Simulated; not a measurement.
**ThCo: which magnetic order is lowest**

A self-consistent run ends on one state, which hangs on the start. Several orders of ThCo are therefore started and their energies compared.

Method: LDA; plane-wave spin-polarised DFT, collinear, default PAW files, self-consistent single point.

## 1. The structure

Symmetry: Cmcm, No. 63, orthorhombic system. The conventional cell has a = 3.740 Å, b = 10.880 Å, c = 4.160 Å, α = 90.00°, β = 90.00°, γ = 90.00°. Nearest to Th lie 7 Co at 2.85 to 3.05 Å. Co has 2 Co at 2.77 Å and 7 Th at 2.85 to 3.05 Å nearest. Farther neighbours are not listed.

## 2. Order 1, typed as ferro ++

The first start has every moment pointing the same way.

Contents of input.yaml:

```yaml
crystal:
  lattice:
    - [1.87, -5.44, 0.0]
    - [1.87, 5.44, 0.0]
    - [0.0, 0.0, 4.16]
  atoms:
    - { symbol: Th, position: [0.864, 0.136, 0.25] }
    - { symbol: Th, position: [0.136, 0.864, 0.75] }
    - { symbol: Co, position: [0.584, 0.416, 0.25], spin: 2.0 }
    - { symbol: Co, position: [0.416, 0.584, 0.75], spin: 2.0 }
magnetization:
  spin_polarized: true
kpoints:
  mp_grid: { grid: [10, 10, 8] }
hamiltonian:
  xc: lda
scf:
  occupations: { method: fermi_dirac, width: 0.1 }
checkpoint:
  write: ground.run
  compress: false
  write_wavefunctions: false
  write_every: 100000
```

Launch:

```
> dft run input.yaml --threads 4 --pin off --max-ram 8192MiB --backend cpu --events-out ev --progress --plain --runs-dir out
```

Numbers of over 12 decimals in the logs are rounded to 6 here.

Output:

```text
Engine: dft, x86_64-unknown-linux-gnu
Pseudopotentials: kind: paw
Pseudopotential: Th, paw, valence charge 12, recommended cutoff 420 eV (normal), Th.paw
Pseudopotential: Co, paw, valence charge 17, recommended cutoff 420 eV (normal), Co.paw
Functional definition: SPW92
  exchange = slater_x
  correlation = pw_c
Crystal: 4 atoms, lattice volume = 84.638 Å³
Basis set: ecut = 420 eV, 1649 PW (Γ)
Bands: 38, of which v1, the nominal top of the filled ones, is band 29 counted from 1 (28 counted from 0)
Symmetry: 8 space group operations
Space group: Cmcm (ITA 63), of the structure as read, at distance tolerance 4.4e-5 Å
Magnetic group: BNS 63.457 (UNI 555), of the structure as read, at distance tolerance 4.4e-5 Å
k-points: 155 of 800
Non-local potential: Th, projectors of the file, l = 0: 3, l = 1: 2, l = 2: 2, l = 3: 3
Non-local potential: Co, projectors of the file, l = 0: 3, l = 1: 2, l = 2: 3, l = 3: 1
PAW form: soft (Blöchl's): semilocal exchange-correlation on the pseudo side does not see the compensation charge
PAW frozen core: Th, regenerated for the run's functional, and the local potential with it (the file was generated under x = pbe(κ = 0.804, μ = 0.219515), c = pbe(β = 0.066725))
PAW frozen core: Co, regenerated for the run's functional, and the local potential with it (the file was generated under x = pbe(κ = 0.804, μ = 0.219515), c = pbe(β = 0.066725))
PAW one-centre angular grid: Th, 590 points (default); XC on 64 Gauss nodes
PAW one-centre angular grid: Co, 590 points (default); XC on 64 Gauss nodes
Initial density: superposition of atomic densities (chi_scale 0.1, normalization cell)
Starting moments: Σ|m| = 4 μB on 2 of 4 sites
Initial wavefunctions: pseudopotential atomic-orbital guess
Functional: x = slater, c = lda
SCF iter   1: F=—  HF=-35869.204525 eV  |F-HF|=—  |Δ(HF+E_count)|=         —  Δρ=1.01e-1 (↑1.01e-1 ↓9.13e-2)  dr2=2.33e0  dr2_m=6.88e0  M=0.973 μB ∫|m|=1.424 μB  β_m=0.30  ethr=3.10e-3  ⟨swp⟩=6.3  Hψ=47157  notcnv=0
Mixer restart at iter 1: flushing history
preconditioner: auto → Kerker (q_TF=auto, 2.562 Å⁻¹)  [metal: Δε(μ)=0.002 eV  Ē_g=8.315 eV  σ=0.100 eV  W_gap=0.00  n_scr=26 (ndim 8)  ℏωp=24.9 eV  f_vac=0.000  D(μ)=4.73/eV (n_scr^D=40)]
spin=Collinear: Kerker preconditioning applied to the charge; magnetization (m = ρ↑ − ρ↓) channel mixes plain (no charge-response kernel on spin).
SCF iter   2: F=—  HF=-35869.567963 eV  |F-HF|=—  |Δ(HF+E_count)|=   3.63e-1  Δρ=9.07e-2 (↑6.96e-2 ↓9.07e-2)  dr2=2.84e0  dr2_m=4.81e0  M=0.654 μB ∫|m|=1.064 μB  β_m=0.65  ethr=3.10e-3  ⟨swp⟩=2.4  Hψ=16683  notcnv=0
SCF iter   3: F=—  HF=-35872.335181 eV  |F-HF|=—  |Δ(HF+E_count)|=    2.77e0  Δρ=6.21e-2 (↑6.21e-2 ↓2.56e-2)  dr2=2.74e0  dr2_m=3.07e-1  M=0.102 μB ∫|m|=0.454 μB  β_m=0.60  ethr=3.10e-3  ⟨swp⟩=6.6  Hψ=33192  notcnv=0  defer=51
SCF iter   4: F=—  HF=-35871.259966 eV  |F-HF|=—  |Δ(HF+E_count)|=    1.08e0  Δρ=9.55e-3 (↑9.55e-3 ↓7.83e-3)  dr2=1.34e-1  dr2_m=3.95e-2  M=-0.071 μB ∫|m|=0.072 μB  β_m=0.67  ethr=3.10e-3  ⟨swp⟩=3.2  Hψ=25295  notcnv=0
SCF iter   5: F=—  HF=-35871.460288 eV  |F-HF|=—  |Δ(HF+E_count)|=   2.00e-1  Δρ=1.14e-2 (↑1.14e-2 ↓5.65e-3)  dr2=1.39e-1  dr2_m=6.88e-3  M=0.005 μB ∫|m|=0.094 μB  β_m=0.83  ethr=2.30e-4  ⟨swp⟩=2.3  Hψ=21986  notcnv=0
SCF iter   6: F=—  HF=-35871.504858 eV  |F-HF|=—  |Δ(HF+E_count)|=   4.46e-2  Δρ=9.85e-3 (↑9.85e-3 ↓9.82e-3)  dr2=2.31e-1  dr2_m=1.60e-4  M=-0.011 μB ∫|m|=0.018 μB  β_m=0.92  ethr=2.30e-4  ⟨swp⟩=1.0  Hψ=11798  notcnv=0
SCF iter   7: F=—  HF=-35871.526804 eV  |F-HF|=—  |Δ(HF+E_count)|=   2.19e-2  Δρ=2.08e-3 (↑8.46e-4 ↓2.08e-3)  dr2=3.89e-3  dr2_m=4.09e-4  M=-0.006 μB ∫|m|=0.014 μB  β_m=0.87  ethr=2.30e-4  ⟨swp⟩=2.4  Hψ=18414  notcnv=0
SCF iter   8: F=—  HF=-35871.526742 eV  |F-HF|=—  |Δ(HF+E_count)|=   6.26e-5  Δρ=6.89e-4 (↑6.89e-4 ↓2.52e-4)  dr2=7.85e-4  dr2_m=4.01e-5  M=-0.001 μB ∫|m|=0.006 μB  β_m=0.94  ethr=6.70e-6  ⟨swp⟩=2.0  Hψ=22374  notcnv=0
SCF iter   9: F=—  HF=-35871.526816 eV  |F-HF|=—  |Δ(HF+E_count)|=   7.36e-5  Δρ=1.24e-4 (↑1.24e-4 ↓1.01e-4)  dr2=1.23e-5  dr2_m=8.28e-6  M=-0.001 μB ∫|m|=0.002 μB  β_m=0.95  ethr=1.35e-6  ⟨swp⟩=2.0  Hψ=15341  notcnv=0
SCF iter  10: F=—  HF=-35871.526812 eV  |F-HF|=—  |Δ(HF+E_count)|=   3.48e-6  Δρ=3.90e-5 (↑2.70e-5 ↓3.90e-5)  dr2=5.00e-7  dr2_m=7.27e-7  M=-0.000 μB ∫|m|=0.001 μB  β_m=0.97  ethr=2.12e-8  ⟨swp⟩=2.0  Hψ=16203  notcnv=0
SCF iter  11: F=—  HF=-35871.526812 eV  |F-HF|=—  |Δ(HF+E_count)|=   3.27e-8  Δρ=9.15e-6 (↑9.15e-6 ↓3.30e-6)  dr2=7.35e-8  dr2_m=1.91e-8  M=-0.000 μB ∫|m|=0.000 μB  β_m=0.99  ethr=8.63e-10  ⟨swp⟩=2.5  Hψ=21806  notcnv=0
SCF iter  12: F=—  HF=-35871.526812 eV  |F-HF|=—  |Δ(HF+E_count)|=   8.47e-9  Δρ=3.93e-6 (↑3.25e-6 ↓3.93e-6)  dr2=2.94e-8  dr2_m=1.02e-10  M=-0.000 μB ∫|m|=0.000 μB  β_m=0.93  ethr=1.27e-10  ⟨swp⟩=2.1  Hψ=15525  notcnv=0
SCF iter  13: F=-35871.526812 eV  HF=-35871.526812 eV  |F-HF|=8.60e-9  |Δ(HF+E_count)|=  1.31e-10  Δρ=1.74e-6 (↑1.74e-6 ↓1.67e-6)  dr2=9.31e-9  dr2_m=1.65e-12  M=-0.000 μB ∫|m|=0.000 μB  ethr=5.08e-11  ⟨swp⟩=1.0  Hψ=28291  notcnv=0
SCF 1 converged in 13 iterations: F = -35871.526812 eV  dr2 = 9.31e-9
  greatest PAW one-centre occupation: 1.001 electrons in one spin orbital (limit 2), on the Co atom at site 3 (counted from 0), in its partial waves of l = 1
WARN: the starting moments were not kept: the SCF closed with an absolute magnetisation of 2.1e-6 μB, where they sum to 4 μB in size (2 sites). That is at most 0.1 of that sum. Measured as dr2_m measures the in/out step, that magnetisation stands 2.6e-12 eV from none, at or under the dr2_threshold of 1.0e-7 eV: it is no larger than a step whose dr2_m would equal this threshold. The system may hold no moment; this SCF [...]
SCF converged after 13 iterations
Magnetization: -0.0000 μB (29.0000 up, 29.0000 down)
Absolute magnetization: 0.0000 μB (∫|ρ↑−ρ↓|, with the PAW one-centre terms)
Spin contamination: 0.0000 ħ² per cell (⟨S²⟩ above its minimum at these occupations)
Per-site moments (μB) at R_I (Å): [(1.377285678931383e-7, 1.177135), (1.377285677686648e-7, 1.177135), (-7.214727471555937e-7, 1.142215), (-7.214727471883119e-7, 1.142215)]
Free energy (F): -35871.526812 eV
Harris-Foulkes:  -35871.526812 eV  (|F-HF|=8.60e-9)
Internal energy: -35871.410439 eV  (E = F + TS)
E sigma→0 (E₀):  -35871.468625 eV
Entropy (-TS):   -0.116374 eV (-29.093 meV/atom)
Fermi energy:    16.297968 eV
--- Per-component energies (eV) ---
  E_band       = -525.084075
  E_kinetic    = 1371.309752
  E_local      = -8458.405818  (includes V_loc(G=0)·N_el)
  E_nonlocal   = 1247.667713
  E_hartree    = 3586.913371
  E_xc         = -1088.320786
  E_vxc        = -767.925290  (∫ρ·V_xc dr)
  E_paw        = -26293.299012  (= ΣΔE_a)
  E_vpaw       = -1091.546457  (= ΣTr[D̂ρ^β])
  E_aug_tail   = 0.000057  (compensation charges beyond the density's cutoff)
  E_ewald      = -6238.593976
  E_core_change = 1.318259  (= ΣΔE_core)
  E_smearing   = -0.116374  (= −TS)
  E_closure    = 0.000000  (closes the sum)
  Σ components = -35871.526812   (vs F -35871.526812, Δ=0.00e0)
```

Run time: 7 s. Hardware: 4 threads of AMD EPYC 9B45 (Zen 5), shared host; peak memory 1 GiB.

The site moment vanishes on all atoms.

The run ends non-magnetic by the rule used here (no moment over 0.15 μB; the largest is 0.000).

## 3. Order 2, typed as antiferro +−

Now an order with opposed moments, at the same cutoff and smearing.

input.yaml: that of step 2 with these lines changed.

```diff
@@ -9,3 +9,3 @@
     - { symbol: Co, position: [0.584, 0.416, 0.25], spin: 2.0 }
-    - { symbol: Co, position: [0.416, 0.584, 0.75], spin: 2.0 }
+    - { symbol: Co, position: [0.416, 0.584, 0.75], spin: -2.0 }
 magnetization:
```

Output:

```text
[...]
Crystal: 4 atoms, lattice volume = 84.638 Å³
Basis set: ecut = 420 eV, 1649 PW (Γ)
Bands: 38, of which v1, the nominal top of the filled ones, is band 29 counted from 1 (28 counted from 0)
Symmetry: 4 space group operations
[...]
k-points: 155 of 800 (time reversal used)
[...]
Starting moments: Σ|m| = 4 μB on 2 of 4 sites
Starting magnetic order: antiferromagnet; an inversion exchanges its spin sublattices: spin-degenerate at every k-point
[...]
SCF iter   1: F=—  HF=-35869.276323 eV  |F-HF|=—  |Δ(HF+E_count)|=         —  Δρ=1.04e-1 (↑1.04e-1 ↓1.04e-1)  dr2=2.34e0  dr2_m=8.06e0  M=-0.000 μB ∫|m|=1.107 μB  β_m=0.30  ethr=3.10e-3  ⟨swp⟩=6.3  Hψ=47877  notcnv=0  defer=10
[...]
SCF iter  14: F=-35871.526812 eV  HF=-35871.526812 eV  |F-HF|=7.82e-9  |Δ(HF+E_count)|=  5.82e-11  Δρ=1.84e-6 (↑1.82e-6 ↓1.84e-6)  dr2=9.31e-9  dr2_m=2.39e-13  M=0.000 μB ∫|m|=0.000 μB  ethr=4.09e-11  ⟨swp⟩=1.0  Hψ=28407  notcnv=0
SCF 1 converged in 14 iterations: F = -35871.526812 eV  dr2 = 9.31e-9
[...]
the search or the solves at the SCF's close seem to have found levels that the self-consistency loop had missed (the run counts 4). By its estimate they hold under 1e-12 electrons; where the run keeps them, the occupations were computed again with them
[...]
SCF converged after 14 iterations
Magnetization: 0.0000 μB (29.0000 up, 29.0000 down)
Absolute magnetization: 0.0000 μB (∫|ρ↑−ρ↓|, with the PAW one-centre terms)
[...]
Per-site moments (μB) at R_I (Å): [(3.3091460773774162e-9, 1.177135), (-5.491570590326897e-8, 1.177135), (3.4923540075267513e-7, 1.142215), (-2.0102337600693077e-7, 1.142215)]
Free energy (F): -35871.526812 eV
[...]
Internal energy: -35871.410438 eV  (E = F + TS)
E sigma→0 (E₀):  -35871.468625 eV
Entropy (-TS):   -0.116374 eV (-29.093 meV/atom)
Fermi energy:    16.297971 eV
[...]
--- Band table (eV; the first three rows and the last of 310) ---
  k-point 0 ↑: bands = [... 25 lower, 15.4213, 15.4530, 15.4602, 16.8563, 17.5853, 17.6919, 17.9059, 18.0670, ... 5 higher]
  k-point 1 ↑: bands = [... 25 lower, 15.2776, 15.4036, 15.4199, 16.7644, 17.6243, 17.7061, 17.7114, 17.8827, ... 5 higher]
  k-point 2 ↑: bands = [... 25 lower, 15.1783, 15.3072, 15.3501, 16.4969, 17.1741, 17.2937, 17.6376, 17.8051, ... 5 higher]
  k-point 154 ↓: bands = [... 25 lower, 15.0402, 15.3028, 15.3028, 16.2584, 16.2584, 17.6556, 17.6556, 17.9358, ... 5 higher]
```

Elapsed: 37 s, on 4 threads; peak memory 1.3 GiB.

The site moment vanishes on all atoms.

The run ends non-magnetic by the rule used here (no moment over 0.15 μB; the largest is 0.000).

## 4. Results

| Quantity | Value |
| --- | --- |
| lowest state found | non-magnetic |
| starts that kept a moment | 0 of 2 |

None of the 2 starts keeps a moment, so these runs find no magnetism at this level; orders in larger cells may still exist. The runs' energies spread over under 0.001 meV an atom.

Caveats: Only free energies at a smearing of 0.1 eV are compared; with states at the Fermi level the differences shift at zero width. Only the starts of this study were tried; further patterns, canted and longer-period orders are not in the ranking. The cell is a database entry; whether it is the phase that this substance takes at low temperature was not checked, so the results belong to this structure alone.

[Logs and program files are shortened in this print: banners, set-up blocks, solver, clock and traceback lines can be left out without a mark of their own.]

[Logs are printed without paths, hosts, clocks, repeated set-up lines and the standing remarks that a program may print on its own settings, such as how far it seeks lower states.]

[Hosts, paths, dates, database ids (printed as entryN), source tags and the programs' standing remarks are cut or masked in the printed files.]

[Where a cell is said to come from a database of computed structures, the database is the Materials Project.]
